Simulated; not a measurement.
# λ, α²F and ρ(T) of LiRh (P-6m2)

How good a conductor is LiRh (P-6m2) when only phonons scatter, and how much computing does the answer need?

Program: an electronic-structure code. Level of theory: DFT PBEsol, scalar-relativistic, plane waves, PAW; PAW set soft_1. Results are calculated unless marked as measured.

The experiments to compare with:

“Single crystal growth from light, volatile, and reactive materials using lithium and calcium flux” (2014, arxiv:1402.6004) reports for LiRh, by low-temperature specific heat (Li-flux grown plate-like single crystals, RRR 5): Sommerfeld coefficient γ (Sommerfeld coefficient per mole) 7.2 mJ/(mol K²).

### 1. The starting structure

The structure is hexagonal, space group P-6m2 (No. 187). The conventional cell has a = 2.652 Å, b = 2.652 Å, c = 4.327 Å, α = 90.00°, β = 90.00°, γ = 120.00°. Nearest to Li lie 6 Rh at 2.65 Å and 6 Li at 2.65 Å. Rh has 6 Li at 2.65 Å and 6 Rh at 2.65 Å nearest. Farther neighbours are not listed.

### 2. Relaxing cell and atoms

Lattice constant and positions set the bands and the force constants, so the cell is relaxed first.

Contents of input.yaml:

```yaml
crystal:
  lattice:
    - [2.6523004602, 0.0, 0.0]
    - [-1.3261502301, 2.296959577, 0.0]
    - [0.0, 0.0, 4.32660441]
  atoms:
    - { symbol: Li, position: [0.0, 0.0, 0.5] }
    - { symbol: Rh, position: [0.66666667, 0.33333333, 0.0] }
kpoints:
  mp_grid: { grid: [12, 12, 8] }
hamiltonian:
  xc: pbesol
  pseudopotentials: { kind: paw, paw: { folder: soft_1 }, xc_functional: pbe }
scf:
  occupations: { method: gaussian, width: 0.1 }
output:
  forces: true
  stress: true
  eigenvalues: true
relax:
  adjacent_minimum: "off"
  f_tol: 0.005
  max_steps: 80
  cell: { stress_tol: 0.05 }
```

On the command line:

```bash
> dft run input.yaml --threads 16 --pin off --max-ram 92160MiB --backend cuda --events-out ev --progress --plain --runs-dir out --max-vram 78GiB
```

Numbers of over 12 decimals in the logs are rounded to 6 here.

The program printed:

```text
Engine: dft, aarch64-unknown-linux-gnu
Pseudopotentials: kind: paw
Pseudopotential: Li, paw, valence charge 3, recommended cutoff 420 eV (normal), soft_1/Li.paw
Pseudopotential: Rh, paw, valence charge 17, recommended cutoff 420 eV (normal), soft_1/Rh.paw
Functional definition: PBEsol
  exchange = pbesol_x
  correlation = pbesol_c
[...]
Crystal: 2 atoms, lattice volume = 26.359 Å³
Basis set: ecut = 420 eV, 537 PW (Γ), exchange–correlation on 36×36×60 points (8 copies of the dense FFT grid, shifted against one another)
Bands: 14, of which v1, the nominal top of the filled ones, is band 10 counted from 1 (9 counted from 0)
Symmetry: 12 space group operations
Space group: P-6m2 (ITA 187), of the structure as read, at distance tolerance 3.0e-5 Å
k-points: 95 of 1152 (time reversal used)
Non-local potential: Li, projectors of the file, l = 0: 3, l = 1: 2, l = 2: 1
Non-local potential: Rh, projectors of the file, l = 0: 3, l = 1: 2, l = 2: 2, l = 3: 1
PAW form: soft (Blöchl's): semilocal exchange-correlation on the pseudo side does not see the compensation charge
PAW frozen core: Rh, regenerated for the run's functional, and the local potential with it (the file was generated under x = pbe(κ = 0.804, μ = 0.219515), c = pbe(β = 0.066725))
PAW one-centre angular grid: Li, 110 points (default); XC on 64 Gauss nodes
PAW one-centre angular grid: Rh, 590 points (default); XC on 64 Gauss nodes
Initial density: superposition of atomic densities (chi_scale 0.1, normalization cell, long waves kept (reshape's long-wave potential 0.00 eV rms))
Initial wavefunctions: pseudopotential atomic-orbital guess
[...]
Functional: x = pbesol(κ = 0.804, μ = 0.123457), c = pbesol(β = 0.046)
SCF iter   1: F=—  HF=-6543.779454 eV  |F-HF|=—  |Δ(HF+E_count)|=         —  Δρ=1.52e-1  dr2=1.03e1  ethr=3.10e-3  ⟨swp⟩=4.1  Hψ=6168  notcnv=0
preconditioner: auto → none  [metal: Δε(μ)=0.025 eV  Ē_g=7.791 eV  σ=0.100 eV  W_gap=0.14  n_scr=2 (ndim 8)  ℏωp=22.9 eV  f_vac=0.000  D(μ)=2.23/eV (n_scr^D=22)  sad-step TF]
SCF iter   2: F=—  HF=-6542.917394 eV  |F-HF|=—  |Δ(HF+E_count)|=   8.62e-1  Δρ=9.88e-2  dr2=4.73e0  ethr=3.10e-3  ⟨swp⟩=2.2  Hψ=2518  notcnv=0
[...]
SCF iter   8: F=-6542.068651 eV  HF=-6542.068651 eV  |F-HF|=1.78e-8  |Δ(HF+E_count)|=   8.77e-8  Δρ=7.04e-6  dr2=2.26e-8  ethr=5.00e-10  ⟨swp⟩=4.5  Hψ=5516  notcnv=0
SCF 1 converged in 8 iterations: F = -6542.068651 eV  dr2 = 2.26e-8
  greatest PAW one-centre occupation: 1.000 electrons in one spin orbital (limit 2), on the Li atom at site 0 (counted from 0), in its partial waves of l = 0
relax step   1: F+E_penalty+E_count = -6542.06865132 eV  Δ(F+E_penalty+E_count) = +0.000e0 eV  max|allowed force component| = 5.638e-18 eV/Å  Δτ_max = 0.0000 Å  P = -3.078 GPa  Ω = 26.359 Å³  (8 SCF iters, dr2 threshold 1.00e-7 eV, accepted)
[...]
Crystal: 2 atoms, lattice volume = 25.558 Å³
Basis set: ecut = 420 eV, 525 PW (Γ), exchange–correlation on 36×36×60 points (8 copies of the dense FFT grid, shifted against one another)
[...]
iter 1 solved again at ethr=3.40e-5 eV; its pass at ethr=3.10e-3 eV (dr2=6.80e-3 eV) is discarded
SCF iter   1: F=—  HF=-6542.075166 eV  |F-HF|=—  |Δ(HF+E_count)|=         —  Δρ=3.86e-3  dr2=5.85e-3  ethr=3.40e-5  ⟨swp⟩=1.0  Hψ=8428  notcnv=0
preconditioner: auto → none  [insulator: Δε(μ)=0.149 eV  Ē_g=8.827 eV  σ=0.100 eV  W_gap=0.51  n_scr=2 (ndim 8)  ℏωp=23.2 eV  f_vac=0.000  D(μ)=0.90/eV (n_scr^D=2)  ε∞_Penn≈7.9]
SCF iter   2: F=—  HF=-6542.074261 eV  |F-HF|=—  |Δ(HF+E_count)|=   9.06e-4  Δρ=1.47e-3  dr2=6.72e-4  ethr=2.92e-5  ⟨swp⟩=1.0  Hψ=1330  notcnv=0
[...]
SCF iter   6: F=-6542.074241 eV  HF=-6542.074241 eV  |F-HF|=1.27e-11  |Δ(HF+E_count)|=   1.21e-9  Δρ=6.74e-7  dr2=2.74e-11  ethr=1.36e-11  ⟨swp⟩=1.0  Hψ=4112  notcnv=0
SCF 2 converged in 6 iterations: F = -6542.074241 eV  dr2 = 2.74e-11
relax step   2: F+E_penalty+E_count = -6542.07424090 eV  Δ(F+E_penalty+E_count) = -5.590e-3 eV  max|allowed force component| = 1.706e-17 eV/Å  Δτ_max = 0.0000 Å  P = +1.603 GPa  Ω = 25.558 Å³  energy of the carried Pulay correction = +2.500e-4 eV  (6 SCF iters, dr2 threshold 2.00e-7 eV, accepted)
[...]
Crystal: 2 atoms, lattice volume = 25.809 Å³
[...]
iter 1 solved again at ethr=2.09e-6 eV; its pass at ethr=3.10e-3 eV (dr2=4.18e-4 eV) is discarded
[...]
SCF iter   6: F=-6542.076247 eV  HF=-6542.076247 eV  |F-HF|=1.82e-12  |Δ(HF+E_count)|=  1.41e-10  Δρ=1.59e-7  dr2=1.62e-12  ethr=1.43e-12  ⟨swp⟩=1.0  Hψ=3923  notcnv=0
SCF 3 converged in 6 iterations: F = -6542.076247 eV  dr2 = 1.62e-12
relax step   3: F+E_penalty+E_count = -6542.07624697 eV  Δ(F+E_penalty+E_count) = -2.006e-3 eV  max|allowed force component| = 1.677e-17 eV/Å  Δτ_max = 0.0000 Å  P = -0.095 GPa  Ω = 25.809 Å³  energy of the carried Pulay correction = +1.686e-4 eV  (6 SCF iters, dr2 threshold 2.00e-7 eV, accepted)
[...]
relax step   4: F+E_penalty+E_count = -6542.07625929 eV  Δ(F+E_penalty+E_count) = -1.233e-5 eV  max|allowed force component| = 1.099e-17 eV/Å  Δτ_max = 0.0000 Å  P = -0.003 GPa  Ω = 25.795 Å³  energy of the carried Pulay correction = +1.732e-4 eV  (6 SCF iters, dr2 threshold 5.19e-8 eV, accepted)
[...]
iter 1 solved again at ethr=3.61e-8 eV; its pass at ethr=3.10e-3 eV (dr2=7.21e-6 eV) is discarded
SCF iter   1: F=—  HF=-6542.075933 eV  |F-HF|=—  |Δ(HF+E_count)|=         —  Δρ=4.45e-5  dr2=8.80e-8  ethr=3.61e-8  ⟨swp⟩=3.0  Hψ=10057  notcnv=0
[...]
SCF iter   2: F=—  HF=-6542.076067 eV  |F-HF|=—  |Δ(HF+E_count)|=   1.34e-4  Δρ=1.99e-5  dr2=1.45e-8  ethr=4.40e-10  ⟨swp⟩=2.4  Hψ=2173  notcnv=0
SCF iter   3: F=—  HF=-6542.076067 eV  |F-HF|=—  |Δ(HF+E_count)|=   1.53e-8  Δρ=3.80e-6  dr2=5.05e-10  ethr=7.26e-11  ⟨swp⟩=2.5  Hψ=2239  notcnv=0
iter 4 did not close the SCF: its close was put off for the readings that it lacked (scf_convergence_deferred on its scf_iter line)
[...]
iter 7 did not close the SCF: its close was put off for the readings that it lacked (scf_convergence_deferred on its scf_iter line)
SCF iter   7: F=-6542.076067 eV  HF=-6542.076067 eV  |F-HF|=9.09e-13  |Δ(HF+E_count)|=    0.00e0  Δρ=3.65e-10  dr2=1.38e-17  ethr=1.00e-12  ⟨swp⟩=1.0  Hψ=1330  notcnv=0
SCF iter   8: F=-6542.076067 eV  HF=-6542.076067 eV  |F-HF|=1.82e-12  |Δ(HF+E_count)|=  1.82e-12  Δρ=9.34e-11  dr2=1.78e-18  ethr=1.00e-12  ⟨swp⟩=1.3  Hψ=3082  notcnv=0
SCF 5 converged in 8 iterations: F = -6542.076067 eV  dr2 = 1.78e-18
relax step   5: F+E_penalty+E_count = -6542.07606727 eV  Δ(F+E_penalty+E_count) = +1.920e-4 eV  max|allowed force component| = 1.677e-17 eV/Å  Δτ_max = 0.0000 Å  P = +0.003 GPa  Ω = 25.795 Å³  stress off target by 3.51e-3 GPa  SCF on the basis re-selected at this cell (its energy is not comparable with the rows above)  (8 SCF iters)
basis re-selected at this cell: Δ(F+E_penalty+E_count) = +1.920e-4 eV, ΔP = +0.006 GPa vs the last step (what re-selecting the basis moved, of the pressure what is left beyond the Pulay correction that the steps carried, after the strain that the cell walked since its last selection, with what the two solves' SCF thresholds leave and, on support functions, any second-order correction that the steps lacked; it is no m [...]
SCF converged after 8 iterations
Free energy (F): -6542.076067 eV
Harris-Foulkes:  -6542.076067 eV  (|F-HF|=1.82e-12)
Internal energy: -6542.071493 eV  (E = F + TS)
E sigma→0 (E₀):  -6542.073780 eV
Entropy (-TS):   -0.004575 eV (-2.287 meV/atom)
Fermi energy:    12.743183 eV
--- Per-component energies (eV) ---
  E_band       = -290.661196
  E_kinetic    = 555.789099
  E_local      = -2459.102865  (includes V_loc(G=0)·N_el)
  E_nonlocal   = 282.176771
  E_hartree    = 951.396765
  E_xc         = -209.720247
  E_vxc        = -264.472059  (∫ρ·V_xc dr)
  E_paw        = -3563.779473  (= ΣΔE_a)
  E_vpaw       = -307.846014  (= ΣTr[D̂ρ^β])
  E_aug_tail   = 0.000341  (compensation charges beyond the density's cutoff)
  E_ewald      = -2099.108086
  E_core_change = 0.276201  (= ΣΔE_core)
  E_smearing   = -0.004575  (= −TS)
  E_closure    = 0.000000  (closes the sum)
  Σ components = -6542.076067   (vs F -6542.076067, Δ=0.00e0)
--- Forces (eV/Å), atoms counted from 1 ---
  atom   1  Li    -0.00000000    -0.00000000     0.00000000
  atom   2  Rh     0.00000000    -0.00000000     0.00000000
  max |Σ_I F_I| component: 2.20e-17 eV/Å
--- Stress (GPa, compression-positive) ---
        0.003507       0.000000       0.000000
        0.000000       0.003507       0.000000
        0.000000       0.000000       0.002427
  P = ⅓ Tr σ = 0.0031 GPa (0.031 kbar)
--- Band table (eV; the first three rows and the last of 95) ---
  k-point 0: bands = [... 6 lower, 8.9523, 10.4427, 10.4427, 12.9894, 12.9894, 13.3252, 20.3371, 30.1029]
  k-point 1: bands = [... 6 lower, 9.0253, 10.4438, 10.4438, 12.9743, 12.9847, 12.9847, 20.8471, 30.0499]
  k-point 2: bands = [... 6 lower, 9.2597, 10.4466, 10.4466, 12.1632, 12.9733, 12.9733, 22.1216, 29.8200]
  k-point 94: bands = [... 6 lower, 10.0442, 10.1560, 10.2268, 12.0701, 16.3587, 18.7495, 20.3188, 21.4932]
--- Relaxed structure (4 steps of the walk, 4 accepted, 1 SCFs on fresh bases) ---
  F+E_penalty+E_count = -6542.07606727 eV   max|allowed force component| = 1.677e-17 eV/Å   (the final SCF, on the basis selected at the relaxed cell)
  cell:  # Å, volume = 25.7947 Å³
    - [2.625091, 0, 0.0]
    - [-1.312546, 2.273396, 0.0]
    - [0.0, 0.0, 4.322261]
  atoms:
    - { symbol: Li, position: [-9.251858607474687e-18, -1.8503717008154222e-17, 0.500000] }
    - { symbol: Rh, position: [0.666667, 0.333333, 0.0] }
```

It took 2.7 s on 1 × NVIDIA GB200 with 16 threads of Arm Neoverse V2, shared host; peak memory 1.1 GiB.

Step by step:

| step | energy less that of the first step (eV) | largest force component (eV/Å) | pressure (GPa) | volume (Å³) |
| --- | --- | --- | --- | --- |
| 1 | 0.0000 | 0.0000 | -3.08 | 26.36 |
| 2 | -0.0056 | 0.0000 | 1.60 | 25.56 |
| 3 | -0.0076 | 0.0000 | -0.10 | 25.81 |
| 4 | -0.0076 | 0.0000 | 0.00 | 25.79 |
| 5* | -0.0074 | 0.0000 | 0.00 | 25.79 |

Relaxation steps marked * repeat the geometry before them on a plane-wave basis chosen anew for their cell, so energy and pressure can jump there.

The run keeps the 12 symmetry operations that it works with, so distortions that break them were not tested.

| conventional cell, symmetrised | before | after | change |
| --- | --- | --- | --- |
| a (Å) | 2.652 | 2.625 | -1.0 % |
| b (Å) | 2.652 | 2.625 | -1.0 % |
| c (Å) | 4.327 | 4.322 | -0.1 % |
| volume (Å³/atom) | 13.18 | 12.90 | -2.1 % |

Final coordinates:

```xyz
2
Lattice="2.6251 0.0000 0.0000 -1.3125 2.2734 0.0000 0.0000 0.0000 4.3223" Properties=species:S:1:pos:R:3 pbc="T T T"
Li    0.0000    0.0000    2.1611
Rh    1.3125    0.7578    0.0000
```

This step gave:

```yaml
pressure: 0.003147 GPa
volume_per_atom: 12.90 Å³/atom
metallic_on_mesh: yes
gap_on_the_k_mesh: 0 eV
```

The largest force is now zero by symmetry and the largest stress component 0.0035 GPa.

### 3. Relaxing tightly for phonons

No force is left; the cell is relaxed once more with another smearing and tight thresholds.

input.yaml, the sections that differ from step 2:

```yaml
crystal:
  lattice:
    - [2.625091209, 0.0, 0.0]
    - [-1.3125456045, 2.2733956742, 0.0]
    - [0.0, 0.0, 4.322261463]
  atoms:
    - { symbol: Li, position: [0.0, 0.0, 0.5] }
    - { symbol: Rh, position: [0.6666666667, 0.3333333333, 0.0] }
scf:
  occupations: { method: methfessel_paxton, width: 0.2 }
relax:
  adjacent_minimum: "off"
  f_tol: 0.001
  max_steps: 60
  cell: { stress_tol: 0.01 }
# kpoints, hamiltonian, output: as in step 2
```

The program printed:

```text
[the first part of the log is left out]
  E_xc         = -209.727595
  E_vxc        = -264.481844  (∫ρ·V_xc dr)
  E_paw        = -3563.789006  (= ΣΔE_a)
  E_vpaw       = -307.861664  (= ΣTr[D̂ρ^β])
  E_aug_tail   = 0.000340  (compensation charges beyond the density's cutoff)
  E_ewald      = -2099.435781
  E_core_change = 0.276201  (= ΣΔE_core)
  E_smearing   = 0.003856  (= −TS)
  E_closure    = -0.000000  (closes the sum)
  Σ components = -6542.072445   (vs F -6542.072445, Δ=0.00e0)
[...]
--- Stress (GPa, compression-positive) ---
       -0.000073       0.000000      -0.000000
       -0.000000      -0.000073       0.000000
       -0.000000       0.000000      -0.000003
  P = ⅓ Tr σ = -0.0000 GPa (-0.000 kbar)
--- Band table (eV; the first three rows and the last of 95) ---
[...]
--- Relaxed structure (3 steps of the walk, 3 accepted, 1 SCFs on fresh bases) ---
[...]
cell:  # Å, volume = 25.7842 Å³
    - [2.624789, 0, 0]
    - [-1.312395, 2.273134, 0]
    - [0, 0, 4.321493]
  atoms:
    - { symbol: Li, position: [-2.775557561562891e-17, 0, 0.500000] }
    - { symbol: Rh, position: [0.666667, 0.333333, 0] }
```

Run time: 2.3 s. Hardware: 1 × NVIDIA GB200 with 16 threads; peak memory 1 GiB; 6.7 s of CPU time.

Little changed from the start: no atom moved by 0.005 Å and no cell edge by 0.1 %.

This step gave:

- pressure: -4.99e-5 GPa
- volume per atom: 12.89 Å³/atom

The largest force is now zero by symmetry and the largest stress component 7.3e-5 GPa, small enough for phonons.

[end of part 1 of 3]

[Logs are printed without paths, hosts, clocks, repeated set-up lines and the standing remarks that a program may print on its own settings, such as how far it seeks lower states.]

[Hosts, paths, dates, database ids (printed as entryN), source tags and the programs' standing remarks are cut or masked in the printed files.]
